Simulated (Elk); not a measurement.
# CdTe: what the settings do to the optical spectrum, part 2 of 2

Settings are changed, step by step, from a base run on CdTe. The cell comes from an older database entry, whose edges can differ from later determinations, mostly by under a per cent.

Elk 11.2.3 (patched build); DFT, LDA, all-electron APW+lo, Dirac cores, scalar-relativistic bands, independent-particle optical response without local fields.

So far. Step 7 (Functional PBE): ε∞ goes from 12.3 to 9.74, at 1.3 times the base run's time with the bands' step included (this step alone took 1.4 s, against 1.3 s). Step 8 (Ground state with TB-mBJ): With TB-mBJ the gap on the mesh is 2.03 eV, against 0.60 eV in the first ground state.

The database entry behind the starting cell differs from later determinations by our own check (an axis about 1.1 % short against later determinations), so it need not match the best structure at ambient conditions.

### Step 9. Functional TB-mBJ

TB-mBJ opens gaps towards measured values at semilocal cost, and tends to narrow the bands.

This step: DFT, mBJ, all-electron APW+lo, Dirac cores, scalar-relativistic bands, independent-particle optical response without local fields (Elk 11.2.3 (patched build)).

The input, elk.in:

```
tasks
  121

optcomp
  1 1

xctype
  100 208 12

metagga
  .true.

nempty
  12

lorbcnd
  .true.

rgkmax
  7.0

swidth
  0.0055124

wplot
  400 100 0
  0.0 0.58799

sppath
  './'

avec
  0.000000000000 6.056572229426 6.056572229426
  6.056572229426 0.000000000000 6.056572229426
  6.056572229426 6.056572229426 0.000000000000

atoms
  2
  'Te.in'
  1
  0.750000000000 0.750000000000 0.750000000000   0.000 0.000 0.000
  'Cd.in'
  1
  0.000000000000 0.000000000000 0.000000000000   0.000 0.000 0.000

ngridk
  9 9 9
```

The run is started by

```console
OMP_NUM_THREADS=4 elk
```

Numbers of over 12 decimals in the logs are rounded to 6 here.

The program printed:

```text
┌─────────────────────────────────┐
│ Elk code version 11.2.3 started │
└─────────────────────────────────┘

Info(readinput): parameters set by metagga option
 lmaxi : 2
 gmaxvr :    16.00000000
 nrmtscf :    3.000000000
 msmgmt : 4
 epspot :    1000000.000
 epsengy :   0.1000000000E-05
 rminall :   0.1000000000E-04

┌────────────────────┐
│ Current task : 121 │
└────────────────────┘
Info(checkmt): changed muffin-tin radius of species 1 (Te) from   2.6000 to   2.5976
Info(checkmt): changed muffin-tin radius of species 2 (Cd) from   2.6000 to   2.5976

Info(findsymcrys): atomic basis shift (lattice) :
  0.2500000000      0.2500000000      0.2500000000
See GEOMETRY.OUT for new atomic positions

Info(dielectric):
 dielectric tensor written to EPSILON_ij.OUT
 optical conductivity written to SIGMA_ij.OUT
 for components
  i = 1, j = 1

┌──────────────────┐
│ Elk code stopped │
└──────────────────┘
```

Elapsed: 1.6 s, on 4 threads of Arm Neoverse V1, shared host; peak memory 0.07 GiB.

Numbers from this step:

- electronic dielectric constant ε∞, mean over x, y and z (by symmetry where fewer were run): 6.381
- main peak of Im epsilon, first axis: 4.945 eV

TB-mBJ gaps from this build of Elk lie 0.1 to 0.25 eV off published all-electron values in test cases.

The Im ε has structure finer than the step of the table below, so its rows give means over 0.5 eV, whole bins alone (the curve runs from 0 to 16.0 eV). Peaks (eV: height): base run 0.60: 6.22, 1.56: 4.71, 3.28: 9.11, 4.24: 16.2, 5.00: 11.4; functional TB-mBJ 4.96: 13.9, 5.60: 11.7.

The runs together. Im ε against photon energy; means over each step:

| photon energy (eV) | base run | functional TB-mBJ |
| --- | --- | --- |
| 0.5 | 3.60 | 0.0394 |
| 1.0 | 1.53 | 0.0905 |
| 1.5 | 3.13 | 0.196 |
| 2.0 | 4.08 | 0.629 |
| 2.5 | 6.88 | 1.29 |
| 3.0 | 7.91 | 2.42 |
| 3.5 | 7.48 | 4.86 |
| 4.0 | 10.7 | 6.97 |
| 4.5 | 12.4 | 6.99 |
| 5.0 | 10.6 | 11.9 |
| 5.5 | 8.03 | 10.0 |
| 6.0 | 6.99 | 7.78 |
| 6.5 | 5.54 | 7.07 |
| 7.0 | 3.84 | 6.09 |
| 7.5 | 3.02 | 3.87 |
| 8.0 | 2.12 | 3.20 |
| 8.5 | 1.64 | 2.42 |
| 9.0 | 1.54 | 1.75 |
| 9.5 | 1.24 | 1.68 |
| 10.0 | 1.11 | 1.37 |
| 10.5 | 0.966 | 0.965 |
| 11.0 | 0.990 | 0.889 |
| 11.5 | 0.892 | 0.954 |
| 12.0 | 0.611 | 0.864 |
| 12.5 | 0.721 | 0.739 |
| 13.0 | 0.803 | 0.604 |
| 13.5 | 0.714 | 0.629 |
| 14.0 | 0.628 | 0.616 |
| 14.5 | 0.552 | 0.719 |
| 15.0 | 0.466 | 0.532 |
| 15.5 | 0.435 | 0.419 |

ε∞ goes from 12.3 to 6.38, at 5.8 times the base run's time with the bands' step included (this step alone took 1.6 s, against 1.3 s).

### Step 10. RPA with local fields, TB-mBJ

The induced potential is part of this response.

This step: DFT, mBJ, all-electron APW+lo, Dirac cores, scalar-relativistic bands, RPA, optical limit (Elk 11.2.3 (patched build)).

elk.in, as its differences from that of step 9:

```diff
@@ -1,3 +1,9 @@
 tasks
-  121
+  320
+
+fxctype
+  1
+
+gmaxrf
+  2.0
```

The run is started by

```console
OMP_NUM_THREADS=4 elk
```

The program printed:

```text
┌─────────────────────────────────┐
│ Elk code version 11.2.3 started │
└─────────────────────────────────┘

Info(readinput): parameters set by metagga option
 lmaxi : 2
 gmaxvr :    16.00000000
 nrmtscf :    3.000000000
 msmgmt : 4
 epspot :    1000000.000
 epsengy :   0.1000000000E-05
 rminall :   0.1000000000E-04

┌────────────────────┐
│ Current task : 320 │
└────────────────────┘
Info(checkmt): changed muffin-tin radius of species 1 (Te) from   2.6000 to   2.5976
Info(checkmt): changed muffin-tin radius of species 2 (Cd) from   2.6000 to   2.5976

Info(findsymcrys): atomic basis shift (lattice) :
  0.2500000000      0.2500000000      0.2500000000
See GEOMETRY.OUT for new atomic positions

Info(tddftlr):
 Dielectric tensor written to EPSILON_TDDFT_ij.OUT
 Inverse written to EPSINV_TDDFT_ij.OUT
 Macroscopic part written to EPSM_TDDFT_ij.OUT
 for components
  i = 1, j = 1

 Faraday angle parameters Δδ and Δβ written to FARADAY.OUT
 MOKE Kerr angle written to KERR_TDDFT.OUT
 Magnetic linear dichroism (MLD) spectrum written to MLD.OUT

 Note that the q-vector is zero and therefore the head of the
 tensor is a 3 × 3 matrix and the wings are 3 × ngrf matrices

┌──────────────────┐
│ Elk code stopped │
└──────────────────┘
```

It took 7.6 min on 4 threads; peak memory 0.15 GiB.

Numbers from this step:

- electronic dielectric constant ε∞, mean over x, y and z (by symmetry where fewer were run): 5.564
- main peak of Im epsilon, first axis: 4.989 eV

TB-mBJ gaps from this build of Elk lie 0.1 to 0.25 eV off published all-electron values in test cases.

The runs together. The Im ε by photon energy; read off at these points:

| photon energy (eV) | functional TB-mBJ | RPA with local fields, TB-mBJ |
| --- | --- | --- |
| 0.00 | 0 | - |
| 0.50 | 0.0389 | 0.0335 |
| 1.00 | 0.0889 | 0.0771 |
| 1.50 | 0.184 | 0.164 |
| 2.00 | 0.809 | 0.780 |
| 2.50 | 1.10 | 1.01 |
| 3.00 | 1.94 | 1.73 |
| 3.50 | 4.87 | 4.34 |
| 4.00 | 7.20 | 6.13 |
| 4.12 | 7.58 | 6.47 |
| 4.50 | 6.68 | 5.41 |
| 5.00 | 13.6 | 10.7 |
| 5.50 | 10.2 | 7.19 |
| 5.60 | 11.7 | 8.70 |
| 5.68 | 11.1 | 9.08 |
| 6.00 | 7.45 | 5.72 |
| 6.50 | 7.12 | 4.94 |
| 7.00 | 6.08 | 4.87 |
| 7.50 | 3.56 | 3.26 |
| 8.00 | 3.24 | 3.52 |
| 8.50 | 2.52 | 2.42 |
| 9.00 | 1.59 | 1.71 |
| 9.50 | 1.61 | 1.52 |
| 10.00 | 1.39 | 1.60 |
| 10.50 | 0.949 | 1.14 |
| 11.00 | 0.896 | 0.915 |
| 11.50 | 0.985 | 0.999 |
| 12.00 | 0.878 | 0.932 |
| 12.50 | 0.713 | 0.824 |
| 13.00 | 0.556 | 0.773 |
| 13.50 | 0.648 | 0.774 |
| 14.00 | 0.616 | 0.606 |
| 14.50 | 0.769 | 0.725 |
| 15.00 | 0.544 | 0.705 |
| 15.50 | 0.416 | 0.484 |

Against “functional TB-mBJ”: ε∞ goes from 6.38 to 5.56 and the main peak goes from 4.95 to 4.99 eV, at 6.5 times that run's time with the bands' step included (this step alone took 7.6 min, against 1.6 s).

### Step 11. Bootstrap kernel, TB-mBJ

The bootstrap kernel takes its long-range strength from the dielectric function itself, with no typed parameter.

This step: DFT, mBJ, all-electron APW+lo, Dirac cores, scalar-relativistic bands, linear-response TDDFT with the bootstrap kernel, optical limit (Elk 11.2.3 (patched build)).

elk.in, as its differences from that of step 10:

```diff
@@ -4,3 +4,3 @@
 fxctype
-  1
+  210
```

The run is started by

```console
OMP_NUM_THREADS=4 elk
```

The program printed:

```text
┌─────────────────────────────────┐
│ Elk code version 11.2.3 started │
└─────────────────────────────────┘

Info(readinput): parameters set by metagga option
 lmaxi : 2
 gmaxvr :    16.00000000
 nrmtscf :    3.000000000
 msmgmt : 4
 epspot :    1000000.000
 epsengy :   0.1000000000E-05
 rminall :   0.1000000000E-04

┌────────────────────┐
│ Current task : 320 │
└────────────────────┘
Info(checkmt): changed muffin-tin radius of species 1 (Te) from   2.6000 to   2.5976
Info(checkmt): changed muffin-tin radius of species 2 (Cd) from   2.6000 to   2.5976

[...]
Info(tddftlr): done 10 bootstrap iterations
 head of matrix v⁻¹⸍² f_xc v⁻¹⸍² :   0.1345299336
  multiplied by -4π gives α :   -1.690553004

Info(tddftlr):
 Dielectric tensor written to EPSILON_TDDFT_ij.OUT
 Inverse written to EPSINV_TDDFT_ij.OUT
 Macroscopic part written to EPSM_TDDFT_ij.OUT
 for components
  i = 1, j = 1

 Faraday angle parameters Δδ and Δβ written to FARADAY.OUT
 MOKE Kerr angle written to KERR_TDDFT.OUT
 Magnetic linear dichroism (MLD) spectrum written to MLD.OUT

 Note that the q-vector is zero and therefore the head of the
 tensor is a 3 × 3 matrix and the wings are 3 × ngrf matrices

┌──────────────────┐
│ Elk code stopped │
└──────────────────┘
```

Wall time 7.6 min (4 threads); peak memory 0.15 GiB.

Read-outs, printed or worked out from the files:

- electronic dielectric constant ε∞, mean over x, y and z (by symmetry where fewer were run): 6.180
- main peak of Im epsilon, first axis: 4.908 eV

TB-mBJ gaps from this build of Elk lie 0.1 to 0.25 eV off published all-electron values in test cases.

The Im ε has structure finer than the step of the table below, so its rows give means over 0.5 eV, whole bins alone (the curve runs from 0.0400 to 16.0 eV). Peaks (eV: height): RPA with local fields, TB-mBJ 4.12: 6.47, 5.00: 10.7, 5.68: 9.08; bootstrap kernel, TB-mBJ 3.92: 8.20, 4.92: 11.9, 5.60: 8.82.

The runs together. Im ε against photon energy; means over each step:

| photon energy (eV) | RPA with local fields, TB-mBJ | bootstrap kernel, TB-mBJ |
| --- | --- | --- |
| 0.5 | 0.0339 | 0.0440 |
| 1.0 | 0.0786 | 0.104 |
| 1.5 | 0.176 | 0.238 |
| 2.0 | 0.597 | 0.831 |
| 2.5 | 1.20 | 1.77 |
| 3.0 | 2.17 | 3.34 |
| 3.5 | 4.28 | 6.20 |
| 4.0 | 5.95 | 7.84 |
| 4.5 | 5.49 | 7.02 |
| 5.0 | 9.05 | 9.92 |
| 5.5 | 7.58 | 7.56 |
| 6.0 | 6.19 | 5.50 |
| 6.5 | 5.04 | 4.71 |
| 7.0 | 5.00 | 4.55 |
| 7.5 | 3.60 | 3.19 |
| 8.0 | 3.25 | 2.93 |
| 8.5 | 2.41 | 2.19 |
| 9.0 | 1.82 | 1.66 |
| 9.5 | 1.60 | 1.50 |
| 10.0 | 1.54 | 1.44 |
| 10.5 | 1.13 | 1.06 |
| 11.0 | 0.918 | 0.877 |
| 11.5 | 0.959 | 0.928 |
| 12.0 | 0.923 | 0.900 |
| 12.5 | 0.852 | 0.829 |
| 13.0 | 0.790 | 0.760 |
| 13.5 | 0.733 | 0.707 |
| 14.0 | 0.617 | 0.599 |
| 14.5 | 0.704 | 0.691 |
| 15.0 | 0.674 | 0.654 |
| 15.5 | 0.498 | 0.484 |

Against “RPA with local fields, TB-mBJ”: ε∞ goes from 5.56 to 6.18 and the main peak goes from 4.99 to 4.91 eV, at about the same cost with the bands' step included (this step alone took 7.6 min, against 7.6 min).

### Step 12. Ground state with TB-mBJ and spin-orbit coupling

This step: DFT, mBJ, all-electron APW+lo, Dirac cores, scalar-relativistic bands with second-variational spin-orbit coupling, ground state (Elk 11.2.3 (patched build)).

elk.in, as its differences from that of step 11:

```diff
@@ -1,12 +1,4 @@
 tasks
-  320
-
-fxctype
-  210
-
-gmaxrf
-  2.0
-
-optcomp
-  1 1
+  1
+  120
 
@@ -27,8 +19,16 @@
 
+spinorb
+  .true.
+
+cmagz
+  .true.
+
 swidth
-  0.0055124
+  0.0018375
 
-wplot
-  400 100 0
-  0.0 0.58799
+maxscl
+  100
+
+epsengy
+  1e-05
```

The run is started by

```console
OMP_NUM_THREADS=4 elk
```

The program printed:

```text
a '09 constant c :    1.242308789

RMS change in Kohn-Sham potential (target) :   0.3655153412     (   1000000.000    )
Absolute change in total energy (target)   :   0.5739665357E-03 (  0.1000000000E-04)

[... 17 loops left out ...]

┌──────────────────┐
│ Loop number : 20 │
└──────────────────┘

Energies :
 Fermi                       :     0.176727
 sum of occupied eigenvalues :     -7507.0119802815
 electron kinetic            :      13065.896509171
 core electron kinetic       :      12716.601948861
[...]
Moments :
 interstitial                :  -0.4043645150E-19
 muffin-tins
  species : 1 (Te)
   atom 1                    :   0.1892025519E-21
  species : 2 (Cd)
   atom 1                    :  -0.4536567855E-22
 total in muffin-tins        :   0.1438368734E-21
 total moment                :  -0.4029261462E-19

Tran-Blaha '09 constant c :    1.242259098

┌──────────────────────────────┐
│ Self-consistent loop stopped │
└──────────────────────────────┘

Warning : core states of species 1 leak from the muffin-tin :   0.3940090365E-03

Warning : core states of species 2 leak from the muffin-tin :   0.2329734641E-03

Wrote STATE.OUT
[key lines of the parts left out:]
total energy                :     -12061.621061801
```

The job ended after 5.8 min (4 threads; peak memory 0.68 GiB; 22 min of CPU time).

Read-outs, printed or worked out from the files:

```
Fermi energy           : 4.809 eV
DOS at the Fermi level : 4.48e-9 states/eV/cell
gap on the k-mesh      : 1.768 eV
direct gap on the mesh : 1.768 eV
total moment           : -4.03e-20 μB
```

With TB-mBJ and spin-orbit coupling the gap on the mesh is 1.77 eV, against 0.60 eV in the first ground state.

### Step 13. Spin-orbit coupling, TB-mBJ

Does spin-orbit coupling matter here? It needs spinor wave functions, so it costs several times more.

This step: DFT, mBJ, all-electron APW+lo, Dirac cores, scalar-relativistic bands with second-variational spin-orbit coupling, independent-particle optical response without local fields (Elk 11.2.3 (patched build)).

elk.in, as its differences from that of step 12:

```diff
@@ -1,4 +1,6 @@
 tasks
-  1
-  120
+  121
+
+optcomp
+  1 1
 
@@ -26,9 +28,7 @@
 swidth
-  0.0018375
+  0.0055124
 
-maxscl
-  100
-
-epsengy
-  1e-05
+wplot
+  400 100 0
+  0.0 0.58799
```

The run is started by

```console
OMP_NUM_THREADS=4 elk
```

The program printed:

```text
┌─────────────────────────────────┐
│ Elk code version 11.2.3 started │
└─────────────────────────────────┘

Info(readinput): parameters set by metagga option
 lmaxi : 2
 gmaxvr :    16.00000000
 nrmtscf :    3.000000000
 msmgmt : 4
 epspot :    1000000.000
 epsengy :   0.1000000000E-05
 rminall :   0.1000000000E-04

┌────────────────────┐
│ Current task : 121 │
└────────────────────┘

Warning(chksvso): spin-orbit splittings by the second variation are low [figures from our tests cut]: local-orbitals by j (lorbdm 7 and 8, zora) mend levels alone
Info(checkmt): changed muffin-tin radius of species 1 (Te) from   2.6000 to   2.5976
Info(checkmt): changed muffin-tin radius of species 2 (Cd) from   2.6000 to   2.5976

Info(findsymcrys): atomic basis shift (lattice) :
  0.2500000000      0.2500000000      0.2500000000
See GEOMETRY.OUT for new atomic positions

Info(dielectric):
 dielectric tensor written to EPSILON_ij.OUT
 optical conductivity written to SIGMA_ij.OUT
 for components
  i = 1, j = 1

┌──────────────────┐
│ Elk code stopped │
└──────────────────┘
```

The job ended after 4.7 s (4 threads; peak memory 0.06 GiB).

Read-outs, printed or worked out from the files:

```
electronic dielectric constant ε∞, mean over x, y and z (by symmetry where fewer were run) : 6.454
main peak of Im epsilon, first axis                                                        : 4.919 eV
```

TB-mBJ gaps from this build of Elk lie 0.1 to 0.25 eV off published all-electron values in test cases.

The Im ε has structure finer than the step of the table below, so its rows give means over 0.5 eV, whole bins alone (the curve runs from 0 to 16.0 eV). Peaks (eV: height): functional TB-mBJ 4.96: 13.9, 5.60: 11.7; spin-orbit coupling, TB-mBJ 3.92: 7.38, 4.92: 13.1.

The runs together. Table of Im ε by photon energy; means over each step:

| photon energy (eV) | functional TB-mBJ | spin-orbit coupling, TB-mBJ |
| --- | --- | --- |
| 0.5 | 0.0394 | 0.0431 |
| 1.0 | 0.0905 | 0.104 |
| 1.5 | 0.196 | 0.333 |
| 2.0 | 0.629 | 0.599 |
| 2.5 | 1.29 | 1.42 |
| 3.0 | 2.42 | 3.04 |
| 3.5 | 4.86 | 4.71 |
| 4.0 | 6.97 | 6.51 |
| 4.5 | 6.99 | 7.84 |
| 5.0 | 11.9 | 11.4 |
| 5.5 | 10.0 | 9.71 |
| 6.0 | 7.78 | 8.00 |
| 6.5 | 7.07 | 6.45 |
| 7.0 | 6.09 | 5.92 |
| 7.5 | 3.87 | 4.19 |
| 8.0 | 3.20 | 3.24 |
| 8.5 | 2.42 | 2.38 |
| 9.0 | 1.75 | 1.78 |
| 9.5 | 1.68 | 1.73 |
| 10.0 | 1.37 | 1.32 |
| 10.5 | 0.965 | 1.00 |
| 11.0 | 0.889 | 0.910 |
| 11.5 | 0.954 | 0.969 |
| 12.0 | 0.864 | 0.856 |
| 12.5 | 0.739 | 0.712 |
| 13.0 | 0.604 | 0.657 |
| 13.5 | 0.629 | 0.611 |
| 14.0 | 0.616 | 0.617 |
| 14.5 | 0.719 | 0.700 |
| 15.0 | 0.532 | 0.535 |
| 15.5 | 0.419 | 0.428 |

Against “functional TB-mBJ”: ε∞ goes from 6.38 to 6.45 and the main peak goes from 4.95 to 4.92 eV, at 4.2 times that run's time with the bands' step included (this step alone took 4.7 s, against 1.6 s).

### Step 14. Runs side by side

Times include the step that made the bands; memory is that of the last step alone.

Times are for 4 threads of Arm Neoverse V1, shared host. Results by setting:

| no. | run | electronic dielectric constant ε∞, mean over x, y and z (by symmetry where fewer were run) | time | memory (GiB) |
| --- | --- | --- | --- | --- |
| 1 | independent particles | 12.28 | 14 s | 0.04 |
| 2 | RPA with local fields | 11.29 | 4.9 min | 0.14 |
| 3 | bootstrap kernel | 12.06 | 4.8 min | 0.15 |
| 4 | functional PBE | 9.742 | 19 s | 0.04 |
| 5 | functional TB-mBJ | 6.381 | 83 s | 0.07 |
| 6 | RPA with local fields, TB-mBJ | 5.564 | 8.9 min | 0.15 |
| 7 | bootstrap kernel, TB-mBJ | 6.180 | 9 min | 0.15 |
| 8 | spin-orbit coupling, TB-mBJ | 6.454 | 5.8 min | 0.06 |

### Step 15. Summary of results

```json
{
  "electronic dielectric constant ε∞, mean over x, y and z (by symmetry where fewer were run) (independent particles)": "12.3"
}
```

**Reading.** ε∞ moves most in “RPA with local fields, TB-mBJ” (-55 %), “bootstrap kernel, TB-mBJ, local fields included” (-50 %) and “functional TB-mBJ” (-48 %). On the mesh the gap is 0.60 eV and the least direct gap 0.60 eV. With PBE the gap on the mesh is 0.85 eV, against 0.60 eV in the first ground state. With TB-mBJ the gap on the mesh is 2.03 eV, against 0.60 eV in the first ground state. With TB-mBJ and spin-orbit coupling the gap on the mesh is 1.77 eV, against 0.60 eV in the first ground state. Across the runs of step 14 the electronic dielectric constant ε∞, mean over x, y and z (by symmetry where fewer were run) runs from 5.56 (RPA with local fields, TB-mBJ) to 12.3 (independent particles), while the wall time spans a factor of 38. In the base spectrum excitons and phonon-assisted transitions are missing, and so are local fields; LDA gaps are as a rule too small, which pulls the onset down and ε∞ up. Long-range and bootstrap kernels model the attraction of electron and hole only roughly. Spin-orbit coupling is left out of the base run although heavy atoms are present. In the base run the sum runs over mesh points 0.19 Å⁻¹ apart with no interpolation, so peaks are partly noise of the mesh; over so small a direct gap single mesh points weigh heavily, so ε∞, n and their changes from run to run can be far off.

[Machine, clock and banner lines and Python warnings are left out of the logs.]

[Logs are printed without paths, hosts, clocks, repeated set-up lines and the standing remarks that a program may print on its own settings, such as how far it seeks lower states.]

[Hosts, paths, dates, database ids (printed as entryN), source tags and the programs' standing remarks are cut or masked in the printed files.]
